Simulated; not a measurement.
**Charge state +1 of Pb_Ga in GaN (F-43m)**

Aim: the structure, spin and electronic states of Pb_Ga in GaN (F-43m) with charge +1. The model is a cell of 54 host atoms with 1 Ga taken out and 1 Pb put in.

Main program and level: unnamed code; plane-wave PAW DFT, r2SCAN; relaxation and single points of a defect supercell at fixed charge in a uniform background.

**1. The starting structure**

The cell holds 54 atoms: 26 Ga, 27 N and 1 Pb. Its edges and angles: a = 9.542 Å, b = 9.542 Å, c = 9.542 Å, α = 60.0°, β = 60.0°, γ = 60.0°. It derives from GaN (space group F-43m). Nearest the centre at fractional (0.333, 0.667, 0.667): Pb35 at 0.00 Å, N30 at 1.95 Å, N18 at 1.95 Å, N34 at 1.95 Å, N36 at 1.95 Å, Ga33 at 3.18 Å, Ga17 at 3.18 Å, Ga29 at 3.18 Å. The cell carries charge +1.

As a file:

```xyz
54
Lattice="0.0000 6.7473 6.7473 6.7473 0.0000 6.7473 6.7473 6.7473 0.0000" Properties=species:S:1:pos:R:3 pbc="T T T"
Ga    0.0000    0.0000    0.0000
N     1.1245    1.1245    1.1245
Ga    2.2491    2.2491    0.0000
N     3.3736    3.3736    1.1245
Ga    4.4982    4.4982    0.0000
N     5.6227    5.6227    1.1245
Ga    2.2491    0.0000    2.2491
N     3.3736    1.1245    3.3736
Ga    4.4982    2.2491    2.2491
N     5.6227    3.3736    3.3736
Ga    6.7473    4.4982    2.2491
N     7.8718    5.6227    3.3736
Ga    4.4982    0.0000    4.4982
N     5.6227    1.1245    5.6227
Ga    6.7473    2.2491    4.4982
N     7.8718    3.3736    5.6227
Ga    8.9964    4.4982    4.4982
N    10.1209    5.6227    5.6227
Ga    0.0000    2.2491    2.2491
N     1.1245    3.3736    3.3736
Ga    2.2491    4.4982    2.2491
N     3.3736    5.6227    3.3736
Ga    4.4982    6.7473    2.2491
N     5.6227    7.8718    3.3736
Ga    2.2491    2.2491    4.4982
N     3.3736    3.3736    5.6227
Ga    4.4982    4.4982    4.4982
N     5.6227    5.6227    5.6227
Ga    6.7473    6.7473    4.4982
N     7.8718    7.8718    5.6227
Ga    4.4982    2.2491    6.7473
N     5.6227    3.3736    7.8718
Ga    6.7473    4.4982    6.7473
N     7.8718    5.6227    7.8718
Pb    8.9964    6.7473    6.7473
N    10.1209    7.8718    7.8718
Ga    0.0000    4.4982    4.4982
N     1.1245    5.6227    5.6227
Ga    2.2491    6.7473    4.4982
N     3.3736    7.8718    5.6227
Ga    4.4982    8.9964    4.4982
N     5.6227   10.1209    5.6227
Ga    2.2491    4.4982    6.7473
N     3.3736    5.6227    7.8718
Ga    4.4982    6.7473    6.7473
N     5.6227    7.8718    7.8718
Ga    6.7473    8.9964    6.7473
N     7.8718   10.1209    7.8718
Ga    4.4982    4.4982    8.9964
N     5.6227    5.6227   10.1209
Ga    6.7473    6.7473    8.9964
N     7.8718    7.8718   10.1209
Ga    8.9964    8.9964    8.9964
N    10.1209   10.1209   10.1209
```

Known beforehand: the electronic dielectric constant, 6.00, and the static one, 10.56, computed on the host (DFPT, PBEsol, on the r2SCAN cell), and a cell off the functional's own equilibrium shifts the ionic part.

The cell's shortest repeat is 9.5 Å.

The run is spin-polarised, with the moment locked to 2 μB.

**2. Geometry, r2SCAN**

Each atom starts 0.05 Å or so off its site in a random direction: a symmetric start keeps its symmetry, and would miss off-centre moves and Jahn–Teller distortions. Forces are taken on a 2×2×2 shifted mesh. The cell holds 1 electron fewer than the neutral one, with a uniform background that keeps it neutral on the whole. The moment is locked at 2 μB to get this spin state; other moments, where tried, are runs of their own.

File qp1_M2.relax/input.yaml:

```yaml
crystal:
  lattice:
    - [0.0, 6.74729083, 6.74729083]
    - [6.74729083, 0.0, 6.74729083]
    - [6.74729083, 6.74729083, 0.0]
  atoms:
    - { symbol: Ga, position: [0.0, 0.0, 0.0] }
    - { symbol: "N", position: [0.08333333, 0.08333333, 0.08333333] }
    - { symbol: Ga, position: [0.0, 0.0, 0.33333333] }
    - { symbol: "N", position: [0.08333333, 0.08333333, 0.41666667] }
    - { symbol: Ga, position: [0.0, 0.0, 0.66666667] }
    - { symbol: "N", position: [0.08333333, 0.08333333, 0.75] }
    - { symbol: Ga, position: [0.0, 0.33333333, 0.0] }
    - { symbol: "N", position: [0.08333333, 0.41666667, 0.08333333] }
    - { symbol: Ga, position: [0.0, 0.33333333, 0.33333333] }
    - { symbol: "N", position: [0.08333333, 0.41666667, 0.41666667] }
    - { symbol: Ga, position: [0.0, 0.33333333, 0.66666667] }
    - { symbol: "N", position: [0.08333333, 0.41666667, 0.75] }
    - { symbol: Ga, position: [0.0, 0.66666667, 0.0] }
    - { symbol: "N", position: [0.08333333, 0.75, 0.08333333] }
    - { symbol: Ga, position: [0.0, 0.66666667, 0.33333333] }
    - { symbol: "N", position: [0.08333333, 0.75, 0.41666667] }
    - { symbol: Ga, position: [0.0, 0.66666667, 0.66666667] }
    - { symbol: "N", position: [0.08333333, 0.75, 0.75] }
    - { symbol: Ga, position: [0.33333333, 0.0, 0.0] }
    - { symbol: "N", position: [0.41666667, 0.08333333, 0.08333333] }
    - { symbol: Ga, position: [0.33333333, 0.0, 0.33333333] }
    - { symbol: "N", position: [0.41666667, 0.08333333, 0.41666667] }
    - { symbol: Ga, position: [0.33333333, 0.0, 0.66666667] }
    - { symbol: "N", position: [0.41666667, 0.08333333, 0.75] }
    - { symbol: Ga, position: [0.33333333, 0.33333333, 0.0] }
    - { symbol: "N", position: [0.41666667, 0.41666667, 0.08333333] }
    - { symbol: Ga, position: [0.33333333, 0.33333333, 0.33333333] }
    - { symbol: "N", position: [0.41666667, 0.41666667, 0.41666667] }
    - { symbol: Ga, position: [0.33333333, 0.33333333, 0.66666667] }
    - { symbol: "N", position: [0.41666667, 0.41666667, 0.75] }
    - { symbol: Ga, position: [0.33333333, 0.66666667, 0.0] }
    - { symbol: "N", position: [0.41666667, 0.75, 0.08333333] }
    - { symbol: Ga, position: [0.33333333, 0.66666667, 0.33333333] }
    - { symbol: "N", position: [0.41666667, 0.75, 0.41666667] }
    - { symbol: Pb, position: [0.33333333, 0.66666667, 0.66666667] }
    - { symbol: "N", position: [0.41666667, 0.75, 0.75] }
    - { symbol: Ga, position: [0.66666667, 0.0, 0.0] }
    - { symbol: "N", position: [0.75, 0.08333333, 0.08333333] }
    - { symbol: Ga, position: [0.66666667, 0.0, 0.33333333] }
    - { symbol: "N", position: [0.75, 0.08333333, 0.41666667] }
    - { symbol: Ga, position: [0.66666667, 0.0, 0.66666667] }
    - { symbol: "N", position: [0.75, 0.08333333, 0.75] }
    - { symbol: Ga, position: [0.66666667, 0.33333333, 0.0] }
    - { symbol: "N", position: [0.75, 0.41666667, 0.08333333] }
    - { symbol: Ga, position: [0.66666667, 0.33333333, 0.33333333] }
    - { symbol: "N", position: [0.75, 0.41666667, 0.41666667] }
    - { symbol: Ga, position: [0.66666667, 0.33333333, 0.66666667] }
    - { symbol: "N", position: [0.75, 0.41666667, 0.75] }
    - { symbol: Ga, position: [0.66666667, 0.66666667, 0.0] }
    - { symbol: "N", position: [0.75, 0.75, 0.08333333] }
    - { symbol: Ga, position: [0.66666667, 0.66666667, 0.33333333] }
    - { symbol: "N", position: [0.75, 0.75, 0.41666667] }
    - { symbol: Ga, position: [0.66666667, 0.66666667, 0.66666667] }
    - { symbol: "N", position: [0.75, 0.75, 0.75] }
  host:
    repeats: [3, 3, 3]
    atoms:
      - { symbol: Ga, position: [0.0, 0.0, 0.0] }
      - { symbol: "N", position: [0.25, 0.25, 0.25] }
total_charge: 1
basis:
  ecutwfc: 500
  xc_grid: 2
hamiltonian:
  xc: r2scan
  pseudopotentials: { kind: paw, paw: { folder: soft_1 } }
kpoints:
  mp_grid: { grid: [2, 2, 2], shift: [0.5, 0.5, 0.5] }
magnetization:
  spin_polarized: true
  initial_magnetization: 2
  spin_locking: { lock_magnetization: hard }
scf:
  occupations: { method: fixed }
  max_iter: 100
output:
  forces: true
  charged_corrections:
    epsilon: 6.0
    static_epsilon: 10.56
    defect_position: [0.333333, 0.666667, 0.666667]
relax:
  f_tol: 0.02
  max_steps: 80
  random_displacement: { amplitude: 0.05, seed: 2919 }
checkpoint:
  write: "../qp1_M2.relax.run"
  compress: false
  write_wavefunctions: true
  write_every: 100000
```

Command:

```sh
> dft run input.yaml --threads 4 --pin off --max-ram 15073MiB --backend cpu --events-out ev --progress --plain --runs-dir out
```

Numbers of over 12 decimals in the logs are rounded to 6 here.

The log of the run:

```text
[... repeated set-up lines and file paths are left out, and long positions are rounded to six places ...]
Warning: This run holds its total moment fixed (magnetization.spin_locking.lock_magnetization: hard) and mixes its density by anderson or broyden (scf.mixing.algorithm, typed or taken by auto). [...]
Engine: dft, aarch64-unknown-linux-gnu
Pseudopotentials: kind: paw
Pseudopotential: Ga, paw, valence charge 13, recommended cutoff 500 eV (meta_gga), soft_1/Ga.paw
Pseudopotential: N, paw, valence charge 5, recommended cutoff 500 eV (meta_gga), soft_1/N.paw
Pseudopotential: Pb, paw, valence charge 14, recommended cutoff 500 eV (meta_gga), soft_1/Pb.paw
Functional definition: r2SCAN
  parameter k0 = 0.174
  parameter k1 = 0.065
  parameter a1 = 4.9479
  exchange = r2scan_x(k0 = k0, k1 = k1, a1 = a1)
  correlation = r2scan_c
Crystal: 54 atoms, lattice volume = 614.353 Å³
Basis set: ecut = 500 eV, 15593 PW (Γ), exchange–correlation on 144×144×144 points (8 copies of the dense FFT grid, shifted against one another)
Bands: 298, of which v1, the nominal top of the filled ones, is band 243 counted from 1 (242 counted from 0)
Symmetry: 1 space group operations
k-points: 4 of 8 (time reversal used)
Non-local potential: Ga, projectors of the file, l = 0: 2, l = 1: 2, l = 2: 3, l = 3: 1
Non-local potential: N, projectors of the file, l = 0: 2, l = 1: 2, l = 2: 1
Non-local potential: Pb, projectors of the file, l = 0: 2, l = 1: 2, l = 2: 2, l = 3: 1
PAW form: soft (Blöchl's): semilocal exchange-correlation on the pseudo side does not see the compensation charge
PAW frozen core: Ga, regenerated for the run's functional (the file was generated under x = pbe(κ = 0.804, μ = 0.219515), c = pbe(β = 0.066725))
PAW frozen core: N, regenerated for the run's functional (the file was generated under x = pbe(κ = 0.804, μ = 0.219515), c = pbe(β = 0.066725))
PAW frozen core: Pb, regenerated for the run's functional (the file was generated under x = pbe(κ = 0.804, μ = 0.219515), c = pbe(β = 0.066725))
PAW one-centre angular grid: Ga, 590 points (default); XC on 160 Gauss nodes
PAW one-centre angular grid: N, 302 points (default); XC on 160 Gauss nodes
PAW one-centre angular grid: Pb, 590 points (default); XC on 160 Gauss nodes
Initial density: superposition of atomic densities (chi_scale 0.1, normalization cell, long waves kept (reshape's long-wave potential 0.30 eV rms))
Starting moments: Σ|m| = 2 μB on 54 of 54 sites
Initial wavefunctions: pseudopotential atomic-orbital guess
Functional: x = r2scan, c = r2scan; τ floored in thin density (d = 2e-4 eV/Å³)
SCF iter   1: F=—  HF=-120914.174688 eV  |F-HF|=—  |Δ(HF+E_count)|=         —  Δρ=6.37e-2 (↑5.99e-2 ↓6.37e-2)  dr2=8.19e1  dr2_τ=1.97e0  dr2_m=1.56e-1  M=2.000 μB ∫|m|=2.011 μB  β_m=1.20  ethr=3.10e-3  ⟨swp⟩=5.0  Hψ=6929  notcnv=0  defer=402
preconditioner: auto → Resta (q_TF=auto, 2.624 Å⁻¹)  ε∞=4.3  [insulator: Δε(μ)=0.034 eV  Ē_g=18.080 eV  n_scr=168 (ndim 8)  ℏωp=33.0 eV  f_vac=0.000  ε∞_Penn≈4.3]
spin=Collinear: Resta preconditioning applied to the charge; magnetization (m = ρ↑ − ρ↓) channel mixes plain (no charge-response kernel on spin).
SCF iter   2: F=—  HF=-120899.688707 eV  |F-HF|=—  |Δ(HF+E_count)|=    1.45e1  Δρ=3.95e-2 (↑3.95e-2 ↓3.80e-2)  dr2=2.84e1  dr2_τ=1.15e-1  dr2_m=2.11e-2  M=2.000 μB ∫|m|=2.020 μB  β_m=1.20  ethr=3.10e-3  ⟨swp⟩=2.8  Hψ=4808  notcnv=0  defer=413  κ⁻¹=1.0e0(r=1)
SCF iter   3: F=—  HF=-120896.372434 eV  |F-HF|=—  |Δ(HF+E_count)|=    3.32e0  Δρ=1.81e-2 (↑1.71e-2 ↓1.81e-2)  dr2=4.49e0  dr2_τ=2.55e-2  dr2_m=1.37e-2  M=2.000 μB ∫|m|=2.067 μB  β_m=1.20  ethr=3.10e-3  ⟨swp⟩=3.9  Hψ=4008  notcnv=0  defer=423  κ⁻¹=7.6e-2(r=2)
SCF iter   4: F=—  HF=-120896.052529 eV  |F-HF|=—  |Δ(HF+E_count)|=   3.20e-1  Δρ=9.79e-3 (↑9.79e-3 ↓9.34e-3)  dr2=1.30e0  dr2_τ=1.26e-2  dr2_m=2.67e-3  M=2.000 μB ∫|m|=2.089 μB  β_m=1.20  ethr=9.23e-4  ⟨swp⟩=2.8  Hψ=3078  notcnv=0  defer=424  κ⁻¹=1.5e-2(r=3)
SCF iter   5: F=—  HF=-120895.944314 eV  |F-HF|=—  |Δ(HF+E_count)|=   1.08e-1  Δρ=3.00e-3 (↑2.96e-3 ↓3.00e-3)  dr2=1.71e-1  dr2_τ=2.01e-3  dr2_m=1.91e-3  M=2.000 μB ∫|m|=2.078 μB  β_m=1.20  ethr=2.67e-4  ⟨swp⟩=2.5  Hψ=2653  notcnv=0  defer=424  κ⁻¹=2.6e-3(r=4)
SCF iter   6: F=—  HF=-120895.978957 eV  |F-HF|=—  |Δ(HF+E_count)|=   3.46e-2  Δρ=2.09e-3 (↑1.79e-3 ↓2.09e-3)  dr2=4.43e-2  dr2_τ=3.86e-4  dr2_m=5.29e-4  M=2.000 μB ∫|m|=2.076 μB  β_m=1.20  ethr=3.52e-5  ⟨swp⟩=3.1  Hψ=3842  notcnv=0  defer=424  κ⁻¹=7.6e-4(r=5)
SCF iter   7: F=—  HF=-120896.001503 eV  |F-HF|=—  |Δ(HF+E_count)|=   2.25e-2  Δρ=1.36e-3 (↑1.36e-3 ↓1.26e-3)  dr2=1.95e-2  dr2_τ=9.97e-5  dr2_m=6.71e-5  M=2.000 μB ∫|m|=2.079 μB  β_m=1.20  ethr=9.11e-6  ⟨swp⟩=2.5  Hψ=2660  notcnv=0  defer=424  κ⁻¹=1.1e-4(r=6)
SCF iter   8: F=—  HF=-120896.011087 eV  |F-HF|=—  |Δ(HF+E_count)|=   9.58e-3  Δρ=3.03e-4 (↑3.03e-4 ↓2.78e-4)  dr2=1.23e-3  dr2_τ=1.38e-5  dr2_m=3.76e-5  M=2.000 μB ∫|m|=2.082 μB  β_m=1.20  ethr=4.01e-6  ⟨swp⟩=2.9  Hψ=3949  notcnv=0  defer=424  κ⁻¹=2.7e-5(r=7)
SCF iter   9: F=—  HF=-120896.010991 eV  |F-HF|=—  |Δ(HF+E_count)|=   9.53e-5  Δρ=1.24e-4 (↑1.21e-4 ↓1.24e-4)  dr2=2.46e-4  dr2_τ=2.59e-6  dr2_m=6.09e-6  M=2.000 μB ∫|m|=2.079 μB  β_m=1.20  ethr=2.53e-7  ⟨swp⟩=2.4  Hψ=4331  notcnv=0  defer=422  κ⁻¹=6.1e-6(r=8)
[...]
relax step   5: F+E_penalty+E_count = -120899.47584349 eV  Δ(F+E_penalty+E_count) = -4.110e-3 eV  max|allowed force component| = 4.697e-2 eV/Å  Δτ_max = 0.0144 Å  (8 SCF iters, dr2 threshold 3.21e-6 eV, accepted)
[...]
relax step   6: F+E_penalty+E_count = -120899.47607448 eV  Δ(F+E_penalty+E_count) = -2.310e-4 eV  max|allowed force component| = 1.026e-2 eV/Å  Δτ_max = 0.0046 Å  (7 SCF iters, accepted)
NSCF: frozen V_eff on 4 k-points
the band table was solved once a step of the walk had ended and its energy, with any forces and stress, was formed, with the checks that follow a solve (9524 applications of the Hamiltonian). They found nothing against the state; [...]
iter 1 solved again at ethr=7.66e-12 eV; its pass at ethr=3.10e-3 eV (dr2=3.72e-8 eV) is discarded
SCF iter   1: F=—  HF=-120899.476074 eV  |F-HF|=—  |Δ(HF+E_count)|=         —  Δρ=1.44e-6 (↑1.44e-6 ↓1.34e-6)  dr2=3.72e-8  dr2_τ=3.16e-10  dr2_m=8.40e-10  M=2.000 μB ∫|m|=2.339 μB  β_m=1.20  ethr=7.66e-12  ⟨swp⟩=1.0  Hψ=6624  notcnv=0
SCF iter   2: F=-120899.476074 eV  HF=-120899.476074 eV  |F-HF|=4.03e-9  |Δ(HF+E_count)|=   5.94e-9  Δρ=9.89e-7 (↑9.55e-7 ↓9.89e-7)  dr2=2.15e-8  dr2_τ=1.06e-10  dr2_m=3.05e-11  M=2.000 μB ∫|m|=2.339 μB  ethr=7.65e-12  ⟨swp⟩=3.0  Hψ=4692  notcnv=0
SCF 7 converged in 2 iterations: F = -120899.476074 eV  dr2 = 2.15e-8
NSCF: frozen V_eff on 4 k-points
the band table was solved once a step of the walk had ended and its energy, with any forces and stress, was formed, with the checks that follow a solve (7223 applications of the Hamiltonian). They found nothing against the state; [...]
SCF converged after 2 iterations
Stability not checked: this state was not tested for a lower state beside it, because the mixer in use, unlike msr1, does not test its closes by its own steps (another_mixer; see scf.mixing.algorithm and scf.lower_state_search)
Magnetization: 2.0000 μB (244.0000 up, 242.0000 down)
Absolute magnetization: 2.2923 μB (∫|ρ↑−ρ↓|, with the PAW one-centre terms)
Spin contamination: 0.0104 ħ² per cell (⟨S²⟩ above its minimum at these occupations)
Per-site moments (μB) at R_I (Å): [(0.000507743, 0.802538), (0.020801, 0.802538), (0.000508577, 0.803429), [... 51 left out ...]
Free energy (F): -120899.476074 eV
Harris-Foulkes:  -120899.476074 eV  (|F-HF|=4.03e-9)
Internal energy: -120899.476074 eV  (E = F + TS)
E sigma→0 (E₀):  -120899.476074 eV
Fermi energy:    10.818413 (↑ 11.879146, ↓ 9.757681) eV
--- Per-component energies (eV) ---
  E_band       = -291.715503
  E_kinetic    = 6677.359903
  E_local      = -37615.870032  (includes V_loc(G=0)·N_el)
  E_nonlocal   = -1034.161701
  E_hartree    = 23695.429622
  E_xc         = -3258.622582
  E_vxc        = -3866.721596  (∫ρ·V_xc dr)
  E_paw        = -66229.305111  (= ΣΔE_a)
  E_vpaw       = -12056.735358  (= ΣTr[D̂ρ^β])
  E_aug_tail   = 0.000437  (compensation charges beyond the density's cutoff)
  E_vtau       = 213.554029  (kinetic-family band-sum trace: ∫τ·v_τ [+ j·A + Jᵃ·Aᵃ] dr)
  E_ewald      = -43117.493964
  E_core_change = -16.812647  (= ΣΔE_core)
  E_smearing   = -0.000000  (= −TS)
  E_closure    = -0.000000  (closes the sum)
  E_deformation_potential = 18.398760  (in the stress; not in F)
  Σ components = -120899.476074   (vs F -120899.476074, Δ=0.00e0)
--- Forces (eV/Å), atoms counted from 1 ---
  atom   1  Ga     0.00044866     0.00123095     0.00036060
  atom   2  N     -0.00004373    -0.00094789    -0.00012182
  [... 14 atoms left out ...]
  atom  17  Ga    -0.00151451     0.00047184     0.00050234
  atom  18  N     -0.00156535    -0.00323752     0.00305516
  [... 6 atoms left out ...]
  atom  25  Ga     0.00113292     0.00312244    -0.00291476
  [... 3 atoms left out ...]
  atom  29  Ga    -0.00000142     0.00040523    -0.00170436
  atom  30  N     -0.00510450    -0.00205070     0.00441921
  [... 2 atoms left out ...]
  atom  33  Ga     0.00233962    -0.00055271    -0.00116837
  atom  34  N     -0.00004356     0.00161826     0.00118839
  atom  35  Pb     0.00351739    -0.00173391     0.00560960
  atom  36  N     -0.01032824    -0.00897837    -0.00236680
  [... 10 atoms left out ...]
  atom  47  Ga     0.00207343     0.00008139    -0.00098753
  [... 7 atoms left out ...]
  max |Σ_I F_I| component: 3.63e-3 eV/Å
--- Charged-cell corrections in eV (Makov–Payne, q = +1.000 e, ε = 10.560) ---
  F (periodic)     = -120899.476074  (uncorrected; the corrections below are reported, never added to it)
  E_corr1          = +0.231646  (monopole, q²α_M/2εL)
  F Makov-Payne    = -120899.244429  (F + E_corr1; no measured alignment; for a localised charge, not one spread in a band: unchecked)
  no potential alignment in this run, which stands beside a crystal: run the host's input off dft write-host-input, and read the two finished runs by dft place-levels (neither reads a slab, a wire or a sheet, whose cell leaves a vacuum)
--- Band table (eV; the first three rows and the last of 8) ---
  k-point 0 ↑: bands = ["-7.1968", "-7.1581", "-7.1549", "-7.0711", [... 290 left out ...] "19.2244", "19.4642", "19.9984", "20.0053"]
  k-point 1 ↑: bands = ["-7.1962", "-7.1586", "-7.1563", "-6.8817", [... 290 left out ...] "18.9375", "19.3039", "19.5641", "19.7455"]
  [... further k-points left out ...]
--- Relaxed structure (6 steps of the walk, 6 accepted, 0 SCFs on fresh bases) ---
  F+E_penalty+E_count = -120899.47607448 eV   max|allowed force component| = 1.026e-2 eV/Å
  atoms:
    - { symbol: Ga, position: [-0.000725, 0.000770, 0.000557] }
    - { symbol: N, position: [0.082933, 0.083832, 0.083549] }
    [... 14 atoms left out ...]
    - { symbol: Ga, position: [-0.005429, 0.666764, 0.666762] }
    - { symbol: N, position: [0.047254, 0.762360, 0.762228] }
    [... 6 atoms left out ...]
    - { symbol: Ga, position: [0.332063, 0.329907, 0.006118] }
    [... 3 atoms left out ...]
    - { symbol: Ga, position: [0.332347, 0.329228, 0.666725] }
    - { symbol: N, position: [0.427493, 0.382911, 0.761829] }
    [... 2 atoms left out ...]
    - { symbol: Ga, position: [0.332430, 0.666792, 0.328503] }
    - { symbol: N, position: [0.428591, 0.763063, 0.379482] }
    - { symbol: Pb, position: [0.332362, 0.667315, 0.665783] }
    - { symbol: N, position: [0.426173, 0.760653, 0.760530] }
    [... 10 atoms left out ...]
    - { symbol: Ga, position: [0.671783, 0.329583, 0.666607] }
    [... 7 atoms left out ...]
```

Run time: 16 min. Hardware: 4 threads of Arm Neoverse V1, shared host; peak memory 6.1 GiB.

Relaxation path:

```csv
step,energy less that of the first step (eV),largest force component (eV/Å)
1,0.0000,3.9713
2,-2.8478,1.3109
3,-3.4560,0.2049
4,-3.4602,0.2266
5,-3.4643,0.0470
6,-3.4646,0.0103
```

The atoms that moved most (Å, from the sites as typed, ahead of the random displacement, the mean shift of all atoms taken out):

```csv
atom,dx,dy,dz,length
N34,-0.168,-0.168,0.169,0.291
N18,0.161,-0.158,-0.160,0.276
N30,-0.153,0.156,-0.155,0.268
N36,0.138,0.138,0.136,0.238
Ga51,-0.034,0.014,0.037,0.052
Ga21,0.012,-0.034,0.038,0.052
Ga33,-0.037,-0.036,-0.005,0.052
Ga13,0.036,0.014,-0.033,0.051
```

The largest force component ends at 0.0103 eV/Å, within the tolerance of 0.02 eV/Å. The energy fell by 3.46 eV, counted from the randomly displaced start.

Neighbours of Pb35 at the end:

```csv
atom,distance (Å)
N36,2.196
N30,2.216
N18,2.221
N34,2.231
Ga33,3.221
Ga17,3.221
Ga29,3.222
Ga21,3.226
Ga5,3.228
Ga51,3.228
Ga47,3.231
Ga23,3.232
Ga13,3.233
Ga25,3.234
Ga53,3.234
Ga31,3.237
```

(Part 1 of 2 ends here.)

[Logs are printed without paths, hosts, clocks, repeated set-up lines and the standing remarks that a program may print on its own settings, such as how far it seeks lower states.]

[Hosts, paths, dates, database ids (printed as entryN), source tags and the programs' standing remarks are cut or masked in the printed files.]

[A defect's name tells the site on which it was built; relaxed atoms can leave that site.]

[For some hosts the program warned that the k-mesh of the response run may be too coarse for force constants and the static dielectric constant; such warnings are not shown here.]
